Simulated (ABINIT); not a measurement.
# KBr (Pm-3m): G0W0 in ABINIT against the k mesh, part 2 of 2

How does the gap of KBr (Pm-3m) converge in the k mesh?

ABINIT 10.8.3; LDA and many-body steps on it, plane waves. Known limits of the many-body steps: not at the basis limit; no spin-orbit coupling; coarse k mesh.

So far. Step 4 (Empty states on the mesh, 4×4×4 mesh, 39 bands): On this mesh the gap is 3.473 eV. Step 5 (Screening, 1×1×1 mesh, 35 bands, screening to 106.1 eV): Local fields lower ε∞ by 17 %. On a Γ-centred mesh this coarse the value itself is usually too large, while a short band sum pulls it down.

## (7) Screening, 2×2×2 mesh, 35 bands, screening to 106.1 eV

This step: RPA screening on LDA, plane waves, norm-conserving pseudopotentials.

Input file run.abi:

```
acell 3*1.0 Angstrom
rprim 
  4.043499000000 0.000000000000 0.000000000000
  0.000000000000 4.043499000000 0.000000000000
  0.000000000000 0.000000000000 4.043499000000
ntypat 2
znucl 19 35
natom 2
typat 1 2
xred 
  0.000000000000 0.000000000000 0.000000000000
  0.500000000000 0.500000000000 0.500000000000
pp_dirpath "pseudos"
pseudos "K.upf, Br.upf"
ecut 32
ngkpt 2 2 2
nshiftk 1
shiftk 0 0 0
kptopt 1
chksymbreak 0
istwfk *1
occopt 1
irdwfk 1
optdriver 3
nband 35
ecuteps 3.9
inclvkb 2
awtr 1
symchi 1
indata_prefix "in"
outdata_prefix "out"
tmpdata_prefix "tmp"
```

Command:

```sh
$ OMP_NUM_THREADS=1 mpirun -n 4 abinit run.abi > log
```

Numbers of over 12 decimals in the logs are rounded to 6 here.

Log:

```text
.Version 10.8.3 of ABINIT. v10.8.2 released Aug 2026.

 Symmetries : space group Pm -3 m (#221); Bravais cP (primitive cubic)
[... echo of the input left out ...]
== DATASET  1 ==================================================================
-   mpi_nproc: 4, omp_nthreads: 1 (-1 if OMP is not activated)

--- !DatasetInfo
iteration_state: {dtset: 1, }
dimensions: {natom: 2, nkpt: 4, mband: 35, nsppol: 1, nspinor: 1, nspden: 1, mpw: 3900, }
cutoff_energies: {ecut:  32.0, pawecutdg:  -1.0, }
electrons: {nelect:   1.60000000E+01, charge:   0.00000000E+00, occopt:   1.00000000E+00, tsmear:   1.00000000E-02, }

 SCREENING: Calculation of the susceptibility and dielectric matrices

 Based on a program developped by R.W. Godby, V. Olevano, G. Onida, and L. Reining.
 Incorporated in ABINIT by V. Olevano, G.-M. Rignanese, and M. Torrent.
.Using double precision arithmetic ; gwpc =  8

[... cell and pseudopotentials left out ...]
--------------------------------------------------------------------------------

 ==== K-mesh for the wavefunctions ====
 Number of points in the irreducible wedge :     4
[... list of points left out ...]
 Together with 48 symmetry operations and time-reversal symmetry
 yields     8 points in the full Brillouin Zone.

 ==== Q-mesh for the screening function ====
 Number of points in the irreducible wedge :     4
[... list of points left out ...]
 Together with 48 symmetry operations and time-reversal symmetry
 yields     8 points in the full Brillouin Zone.

 setmesh: FFT mesh size selected  =    27x   27x   27
          total number of points  =        19683

 vcoul_init : cutoff-mode = AUXILIARY_FUNCTION
 q-points for optical limit:   1
     1)      0.000010    0.000020    0.000030

- screening: taking advantage of time-reversal symmetry
- Maximum band index for partially occupied states nbvw = 8
- Remaining bands to be divided among processors   nbcw = 27
- Number of bands treated by each node ~6

 Number of electrons calculated from density =   16.0000; Expected =   16.0000
 average of density, n =  0.035863
 r_s =    1.8811
 omega_plasma =   18.2676 [eV]

 calculating chi0 at frequencies [eV] :
  1    0.000000E+00    0.000000E+00
  2    0.000000E+00    1.826759E+01

--------------------------------------------------------------------------------
  q-point number  1        q = ( 0.000000, 0.000000, 0.000000) [r.l.u.]
--------------------------------------------------------------------------------
[... chi0 elements left out ...]
 For q-point:  0.000010 0.000020 0.000030
  dielectric constant =   3.7564
  dielectric constant without local fields =   4.4117

  Average fulfillment of the sum rule on Im[epsilon] for q-point    1 :     47.39  [%]
[... wings left out ...]
  q-point number  2        q = ( 0.500000, 0.000000, 0.000000) [r.l.u.]
--------------------------------------------------------------------------------
[... chi0 elements left out ...]
  Average fulfillment of the sum rule on Im[epsilon] for q-point    2 :     62.77  [%]

 [... 2 further q-points ...]
```

Elapsed: 2.5 s, on 4 MPI ranks of Arm Neoverse V2, shared host; peak memory 0.11 GiB.

This step gave:

| Quantity | Value |
| --- | --- |
| ε∞ with local fields, on this mesh, along the program's q direction | 3.756 |
| the same without local fields | 4.412 |
| plasma frequency | 18.27 eV |
| plane waves in the screening matrix | 171 |

## (8) 2×2×2

The self-energy is evaluated for the states that the input lists, and the levels follow from it, in one-shot runs by the linearised quasiparticle equation.

This step: G0W0 on LDA, plane waves, norm-conserving pseudopotentials.

run.abi: that of step 7 with these lines changed.

```diff
@@ -23,8 +23,17 @@
 irdwfk 1
-optdriver 3
+optdriver 4
 nband 35
+gwcalctyp 0
+ecutsigx 32
+symsigma 1
+nkptgw 2
+kptgw 
+  0.5000000000 0.5000000000 0.0000000000
+  0.0000000000 0.0000000000 0.0000000000
+bdgw 
+  6 10
+  6 11
 ecuteps 3.9
-inclvkb 2
-awtr 1
-symchi 1
+irdscr 1
+ppmodel 1
 indata_prefix "in"
```

Log:

```text
.Version 10.8.3 of ABINIT. v10.8.2 released Aug 2026.

 Symmetries : space group Pm -3 m (#221); Bravais cP (primitive cubic)
[... echo of the input left out ...]
== DATASET  1 ==================================================================
-   mpi_nproc: 4, omp_nthreads: 1 (-1 if OMP is not activated)

--- !DatasetInfo
iteration_state: {dtset: 1, }
dimensions: {natom: 2, nkpt: 4, mband: 35, nsppol: 1, nspinor: 1, nspden: 1, mpw: 3900, }
cutoff_energies: {ecut:  32.0, pawecutdg:  -1.0, }
electrons: {nelect:   1.60000000E+01, charge:   0.00000000E+00, occopt:   1.00000000E+00, tsmear:   1.00000000E-02, }

 SIGMA: Calculation of the GW corrections

 Based on a program developped by R.W. Godby, V. Olevano, G. Onida, and L. Reining.
 Incorporated in ABINIT by V. Olevano, G.-M. Rignanese, and M. Torrent.
.Using double precision arithmetic ; gwpc =  8

[... cell and pseudopotentials left out ...]
--------------------------------------------------------------------------------

 ==== K-mesh for the wavefunctions ====
 Number of points in the irreducible wedge :     4
[... list of points left out ...]
 Together with 48 symmetry operations and time-reversal symmetry
 yields     8 points in the full Brillouin Zone.

 ==== Q-mesh for screening function ====
 Number of points in the irreducible wedge :     4
[... list of points left out ...]
 Together with 48 symmetry operations and time-reversal symmetry
 yields     8 points in the full Brillouin Zone.

 vcoul_init : cutoff-mode = AUXILIARY_FUNCTION
 q-points for optical limit:   1
     1)      0.000010    0.000020    0.000030
 setmesh: FFT mesh size selected  =    40x   40x   40
          total number of points  =        64000

 Number of electrons calculated from density =   16.0000; Expected =   16.0000
[...]
number of omega for Sigma on real axis              0
 max omega for Sigma on real axis  [eV]           0.00
 zcut for avoiding poles [eV]                     0.10

 EPSILON^-1 parameters (SCR file):
 dimension of the eps^-1 matrix on file            171
 dimension of the eps^-1 matrix used               171
 number of plane-waves for wavefunctions          3887
 number of bands                                    35
 number of q-points in IBZ                           4
 number of frequencies                               2
 number of real frequencies                          1
 number of imag frequencies                          1

 matrix elements of self-energy operator (all in [eV])

 Perturbative Calculation

--- !SelfEnergy_ee
iteration_state: {dtset: 1, }
kpoint     : [   0.500,    0.500,    0.000, ]
spin       : 1
KS_gap     :    4.912
QP_gap     :    7.277
Delta_QP_KS:    2.365
data: !SigmaeeData |
     Band     E0 <VxcDFT>   SigX SigC(E0)      Z dSigC/dE  Sig(E)    E-E0       E
        6  -0.485 -11.786 -15.596   2.557   0.831  -0.204 -12.827  -1.041  -1.526
        7  -0.485 -11.786 -15.596   2.557   0.831  -0.204 -12.827  -1.041  -1.526
        8   0.934 -12.877 -16.623   2.715   0.811  -0.233 -13.713  -0.836   0.098
[...]
--- !SelfEnergy_ee
iteration_state: {dtset: 1, }
kpoint     : [   0.000,    0.000,    0.000, ]
spin       : 1
KS_gap     :    3.741
QP_gap     :    6.003
Delta_QP_KS:    2.262
data: !SigmaeeData |
     Band     E0 <VxcDFT>   SigX SigC(E0)      Z dSigC/dE  Sig(E)    E-E0       E
[...]
10   6.528  -8.328  -3.363  -2.842   0.848  -0.179  -6.527   1.802   8.329
       11   6.528  -8.328  -3.363  -2.842   0.848  -0.179  -6.527   1.802   8.329

== END DATASET(S) ==============================================================
================================================================================

 -outvars: echo values of variables after computation  --------
           etotal      0.0000000000E+00
            nband          35
             nkpt           4
          spgroup         221
 [... the other variables as echoed above ...]

 Calculation completed.
```

It took 2.7 s on 4 MPI ranks; peak memory 0.13 GiB.

This step gave:

| Item | Value |
| --- | --- |
| G0W0 gap on the points computed | 5.699 eV |
| starting gap on the mesh | 3.473 eV |
| k of the valence top | 0.5, 0.5, 0 |
| k of the conduction bottom | 0, 0, 0 |
| Z at the valence top | 0.811 |
| Z at the conduction bottom | 0.848 |
| least direct G0W0 gap on the computed points | 6.003 eV |

The gap on the mesh goes from 3.47 eV to 5.70 eV, a correction of +2.23 eV.

## (9) Screening, 4×4×4 mesh, 35 bands, screening to 106.1 eV

This step: RPA screening on LDA, plane waves, norm-conserving pseudopotentials.

run.abi: that of step 8 with these lines changed.

```diff
@@ -15,3 +15,3 @@
 ecut 32
-ngkpt 2 2 2
+ngkpt 4 4 4
 nshiftk 1
@@ -23,17 +23,8 @@
 irdwfk 1
-optdriver 4
+optdriver 3
 nband 35
-gwcalctyp 0
-ecutsigx 32
-symsigma 1
-nkptgw 2
-kptgw 
-  0.5000000000 0.5000000000 0.0000000000
-  0.0000000000 0.0000000000 0.0000000000
-bdgw 
-  6 10
-  6 11
 ecuteps 3.9
-irdscr 1
-ppmodel 1
+inclvkb 2
+awtr 1
+symchi 1
 indata_prefix "in"
```

Log:

```text
.Version 10.8.3 of ABINIT. v10.8.2 released Aug 2026.

 Symmetries : space group Pm -3 m (#221); Bravais cP (primitive cubic)
[... echo of the input left out ...]
== DATASET  1 ==================================================================
-   mpi_nproc: 4, omp_nthreads: 1 (-1 if OMP is not activated)

--- !DatasetInfo
iteration_state: {dtset: 1, }
dimensions: {natom: 2, nkpt: 10, mband: 35, nsppol: 1, nspinor: 1, nspden: 1, mpw: 3900, }
cutoff_energies: {ecut:  32.0, pawecutdg:  -1.0, }
[...]
--------------------------------------------------------------------------------
[... chi0 elements left out ...]
 For q-point:  0.000010 0.000020 0.000030
  dielectric constant =   2.8170
  dielectric constant without local fields =   3.3629

  Average fulfillment of the sum rule on Im[epsilon] for q-point    1 :     48.67  [%]
[... wings left out ...]
  q-point number  2        q = ( 0.250000, 0.000000, 0.000000) [r.l.u.]
--------------------------------------------------------------------------------
[... chi0 elements left out ...]
  Average fulfillment of the sum rule on Im[epsilon] for q-point    2 :     72.27  [%]

 [... 8 further q-points ...]
```

Wall time 6.6 s (4 MPI ranks); peak memory 0.55 GiB.

This step gave:

| Property | Result |
| --- | --- |
| ε∞ with local fields, on this mesh, along the program's q direction | 2.817 |
| the same without local fields | 3.363 |
| plasma frequency | 18.27 eV |
| plane waves in the screening matrix | 171 |

## (10) 4×4×4

This step: G0W0 on LDA, plane waves, norm-conserving pseudopotentials.

run.abi: that of step 9 with these lines changed.

```diff
@@ -23,8 +23,17 @@
 irdwfk 1
-optdriver 3
+optdriver 4
 nband 35
+gwcalctyp 0
+ecutsigx 32
+symsigma 1
+nkptgw 2
+kptgw 
+  0.5000000000 0.5000000000 0.0000000000
+  0.0000000000 0.0000000000 0.0000000000
+bdgw 
+  6 10
+  6 11
 ecuteps 3.9
-inclvkb 2
-awtr 1
-symchi 1
+irdscr 1
+ppmodel 1
 indata_prefix "in"
```

Log:

```text
.Version 10.8.3 of ABINIT. v10.8.2 released Aug 2026.

 Symmetries : space group Pm -3 m (#221); Bravais cP (primitive cubic)
[... echo of the input left out ...]
== DATASET  1 ==================================================================
-   mpi_nproc: 4, omp_nthreads: 1 (-1 if OMP is not activated)

--- !DatasetInfo
iteration_state: {dtset: 1, }
dimensions: {natom: 2, nkpt: 10, mband: 35, nsppol: 1, nspinor: 1, nspden: 1, mpw: 3900, }
cutoff_energies: {ecut:  32.0, pawecutdg:  -1.0, }
[...]
Band     E0 <VxcDFT>   SigX SigC(E0)      Z dSigC/dE  Sig(E)    E-E0       E
[...]
10   6.528  -8.391  -3.574  -2.664   0.857  -0.167  -6.546   1.845   8.372
       11   6.528  -8.391  -3.574  -2.664   0.857  -0.167  -6.546   1.845   8.372

== END DATASET(S) ==============================================================
================================================================================

 -outvars: echo values of variables after computation  --------
           etotal      0.0000000000E+00
            nband          35
             nkpt          10
          spgroup         221
 [... the other variables as echoed above ...]

 Calculation completed.
```

It took 4 s on 4 MPI ranks; peak memory 0.63 GiB; 16 s of CPU time.

Numbers from this step:

```
G0W0 gap on the points computed              : 5.877 eV
starting gap on the mesh                     : 3.473 eV
k of the valence top                         : 0.5, 0.5, 0
k of the conduction bottom                   : 0, 0, 0
least direct G0W0 gap on the computed points : 6.193 eV
```

Against the run before, the gap moves by +0.178 eV.

## (11) The runs together

Times are wall times on 4 MPI ranks of Arm Neoverse V2, shared host, good to a factor of about two. A run's time includes the screening step that it read.

```
  run   mesh  bands  screening cutoff (eV)  DFT gap (eV)  gap on the mesh (eV)  direct (eV)  ε∞ used   time
1×1×1  1×1×1     35                  106.1         3.741                 4.325        4.325     9.12    4 s
2×2×2  2×2×2     35                  106.1         3.473                 5.699        6.003     3.76  5.2 s
4×4×4  4×4×4     35                  106.1         3.473                 5.877        6.193     2.82   11 s
```

## (12) Summary of results

* 1×1×1: 4.325 eV
* 2×2×2: 5.699 eV
* 4×4×4: 5.877 eV
* known limits: not at the basis limit; no spin-orbit coupling; coarse k mesh

**Reading.** The setting moved: k mesh. From 1×1×1 to 4×4×4 the gap moves by +1.55 eV, for 2.6 times the time. The last step still moves it by +0.178 eV. Bands and screening cutoff are coupled, so a series along one setting does not show full convergence. Bands and cutoff are finite, so the gap is not at the basis limit. The miss can reach some tenths of an eV and take either sign; the mesh is an error of its own. The 1×1×1 mesh is coarse for this cell, which bears on the long-range parts of exchange and screening. The many-body steps are scalar-relativistic: spin-orbit coupling is not in them.

[Paths, hosts, dates, memory and timing lines, banners, echoed tables and standing remarks are left out of the program output.]

[Logs are printed without paths, hosts, clocks, repeated set-up lines and the standing remarks that a program may print on its own settings, such as how far it seeks lower states.]

[Runs of the session that timed out or met a known fault of the program may be left out.]

[Hosts, paths, dates, database ids (printed as entryN), source tags and the programs' standing remarks are cut or masked in the printed files.]

[G0W0 gaps are taken among the corrected bands and points alone; a level outside them can change the order at an edge.]

[Where the unnamed code stands beside ABINIT at settings called matched, ABINIT's density can come from a denser mesh and the files from another edition; pairs whose starting gaps differed by over 0.03 eV were left out, so agreement reads better than it is.]
